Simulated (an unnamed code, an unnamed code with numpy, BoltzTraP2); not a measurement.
# BP: deformation potentials from strained cells, part 2 of 2

Wanted: volume and shear deformation potentials of BP, with elastic constants from the same runs.

unnamed code; DFT LDA, scalar-relativistic, plane waves, PAW.

So far. Step 7 (Strained cell: along z, -0.5 %): The run ends at a pressure of -4.42 GPa.

## Step 8: Strained cell: shear along [111], +0.5 % (continued)

From the run's Fermi level; bands 1 to 4 are filled. Levels at the listed points:

```csv
k1,k2,k3,band 2 (eV),band 3 (eV),band 4 (eV),band 5 (eV),band 6 (eV),band 7 (eV)
0,0.4126,0.4126,-7.912,-4.637,-4.477,0.5475,1.521,10.42
0.4126,0,0.4126,-7.912,-4.637,-4.477,0.5475,1.521,10.42
0.4126,0.4126,0,-7.912,-4.637,-4.477,0.5475,1.521,10.42
0,0,0,-0.7076,-0.5848,-0.5848,2.571,2.836,2.836
```

## Step 9: Strained cell: shear along [111], -0.5 %

The same strain reversed: the difference of the two runs gives the linear term.

The cell differs from the one that the last finished run ended in (a 3.225 → 3.193 Å, b 3.225 → 3.193 Å, c 3.225 → 3.193 Å, α 59.3 → 60.7°, β 59.3 → 60.7°, γ 59.3 → 60.7°).

File input.yaml:

```yaml
crystal:
  lattice:
    - [-0.02269, 2.257655, 2.257655]
    - [2.257655, -0.02269, 2.257655]
    - [2.257655, 2.257655, -0.02269]
  atoms:
    - { symbol: B, position: [0.0, 0.0, 0.0] }
    - { symbol: P, position: [0.75, 0.75, 0.75] }
kpoints:
  mp_grid: { grid: [8, 8, 8] }
hamiltonian:
  xc: lda
scf:
  occupations: { method: gaussian, width: 0.01 }
  n_extra_bands: 8
output:
  forces: true
  stress: true
  eigenvalues: true
  eigenstates:
    kpoints:
      - [0.0, 0.41258618, 0.41258618]
      - [0.41258618, 0.0, 0.41258618]
      - [0.41258618, 0.41258618, 0.0]
      - [0.0, 0.0, 0.0]
  write_potential: true
  volumetric_format: npy
relax:
  adjacent_minimum: "off"
  f_tol: 0.002
  max_steps: 30
```

Command:

```bash
> dft run input.yaml --threads 4 --pin off --max-ram 9216MiB --backend cpu --events-out ev --progress --plain --runs-dir out
```

Numbers of over 12 decimals in the logs are rounded to 6 here.

What it wrote:

```text
[...]
Crystal: 2 atoms, lattice volume = 23.362 Å³
Basis set: ecut = 420 eV, 459 PW (Γ)
Bands: 12, of which v1, the nominal top of the filled ones, is band 4 counted from 1 (3 counted from 0)
Symmetry: 6 space group operations
[...]
k-points: 65 of 512 (time reversal used)
[...]
k-point 64: bands = [-2.8889, 0.0625, 7.2046, 7.2046, 12.6148, 13.6401, 13.6401, 18.8588, ... 4 higher]
--- Relaxed structure (4 steps of the walk, 4 accepted, 0 SCFs on fresh bases) ---
  F+E_penalty+E_count = -876.61965296 eV   max|allowed force component| = 2.910e-4 eV/Å
  atoms:
    - { symbol: B, position: [0.000418623, 0.000418623, 0.000418623] }
    - { symbol: P, position: [0.749581, 0.749581, 0.749581] }
[key lines of the parts left out:]
SCF converged after 3 iterations
Free energy (F): -876.619653 eV
Fermi energy:    9.701770 eV
P = ⅓ Tr σ = -5.1756 GPa (-51.756 kbar)
```

Run time: 2 s. Hardware: 4 threads of Arm Neoverse V2, shared host; peak memory 0.29 GiB; 6.8 s of CPU time.

From the run's Fermi level; bands 1 to 4 are filled. Levels at the listed points:

```csv
k1,k2,k3,band 2 (eV),band 3 (eV),band 4 (eV),band 5 (eV),band 6 (eV),band 7 (eV)
0,0.4126,0.4126,-7.931,-4.658,-4.493,0.5281,1.502,10.4
0.4126,0,0.4126,-7.931,-4.658,-4.493,0.5281,1.502,10.4
0.4126,0.4126,0,-7.931,-4.658,-4.493,0.5281,1.502,10.4
0,0,0,-0.684,-0.684,-0.5656,2.649,2.649,2.886
```

The relaxation ends 0.2 meV an atom lower, with a largest force component of 2.9e-4 eV/Å.

## Step 10: Deformation potentials

Levels of different cells share no zero. Differences between bands need none; single edges are taken against the potential at the nuclei.

This step: DFT LDA, scalar-relativistic, plane waves, PAW (unnamed code with numpy post-processing).

This step gave:

| Quantity | Value |
| --- | --- |
| bulk modulus | 155.8 GPa |
| conduction volume potential | 2.936 eV, from the electrostatic potential at the nuclei |
| valence volume potential | 1.728 eV, from the electrostatic potential at the nuclei |
| C11 | 333.6 GPa |
| C12 | 66.9 GPa |
| C44 | 183.2 GPa |
| shear deformation potential b | -3.246 eV (Bir-Pikus, valence band at Γ) |
| shear deformation potential d | -4.641 eV (Bir-Pikus, valence band at Γ) |
| Ξu of the Δ valleys | 12.84 eV, Herring-Vogt Xi_u of that conduction valley |
| effective acoustic potentials | 8.57, 7.19 eV, electrons and holes, as the scattering model takes them: the volume part, with a shear part where a uniaxial potential or b and d were obtained; below cubic symmetry the r.m.s. over the strain directions that were run, each counted once |
| volume deformation potential of the gap | 1.208 eV, dE_gap/dlnV |
| pressure coefficient of the gap | -7.8 meV/GPa |

Central differences at +-0.005; hydro per unit volume strain; trig: xy = yz = xz; mean over a degenerate set; potential at the nuclei: smooth potential under a Gaussian of 0.2 Å, mean over atoms; neither reference gives absolute potentials. Deformation, by row:

```csv
strain,band,point,kx (Å⁻¹),ky (Å⁻¹),kz (Å⁻¹),"dE/d(strain), from the electrostatic potential at the nuclei (eV)",the same from the deepest semicore band (eV),lowest branch less the mean (eV),highest branch less the mean (eV)
hydro,conduction,Γ-X 0.83,1.143,0,0,2.936,-,-,-
hydro,valence,Γ,0,0,0,1.728,-,0,0
zz,conduction,Γ-X 0.83,1.143,0,0,-1.333,-,-,-
zz,conduction,Γ-X 0.83,0,0,1.143,11.5,-,-,-
zz,valence,Γ,0,0,0,1.736,-,-6.492,3.246
trig,conduction,Γ-X 0.83,1.143,0,0,0.057,-,-,-
trig,valence,Γ,0,0,0,0.001,-,-16.08,8.039
```

One per cent more volume, by uniform scaling, moves the gap of 1.18 eV by +12 meV.

## Step 11: Results

| Property | Result |
| --- | --- |
| bulk modulus | 155.8 GPa |
| conduction volume potential | 2.936 eV, from the electrostatic potential at the nuclei |
| valence volume potential | 1.728 eV, from the electrostatic potential at the nuclei |
| C11 | 333.6 GPa |
| C12 | 66.9 GPa |
| C44 | 183.2 GPa |
| shear deformation potential b | -3.246 eV (Bir-Pikus, valence band at Γ) |
| shear deformation potential d | -4.641 eV (Bir-Pikus, valence band at Γ) |
| Ξu of the Δ valleys | 12.84 eV, Herring-Vogt Xi_u of that conduction valley |
| effective acoustic potentials | 8.57, 7.19 eV, electrons and holes, as the scattering model takes them: the volume part, with a shear part where a uniaxial potential or b and d were obtained; below cubic symmetry the r.m.s. over the strain directions that were run, each counted once |
| volume deformation potential of the gap | 1.208 eV, dE_gap/dlnV |
| pressure coefficient of the gap | -7.8 meV/GPa |

**Reading.** The gap changes by 1.21 eV per unit of uniform volume strain, and by -8 meV per GPa of hydrostatic pressure. Uniform shrinking of the cell narrows the gap. A stretch along a cube axis splits the equivalent conduction valleys, which repopulates them and changes the conductivity mass. Differences between bands need no reference. Shifts of a single edge depend on the reference, and the one used here is not absolute. The cell is held at the given size, where this functional leaves a pressure of -5.2 GPa; gaps, masses and elastic constants belong to that cell. Without spin–orbit coupling the valence top is threefold; the coupling would split off one band and change the heavy-hole masses.

[Launcher and loader lines and one remark on files are left out of these logs.]

[Logs are printed without paths, hosts, clocks, repeated set-up lines and the standing remarks that a program may print on its own settings, such as how far it seeks lower states.]

[Hosts, paths, dates, database ids (printed as entryN), source tags and the programs' standing remarks are cut or masked in the printed files.]
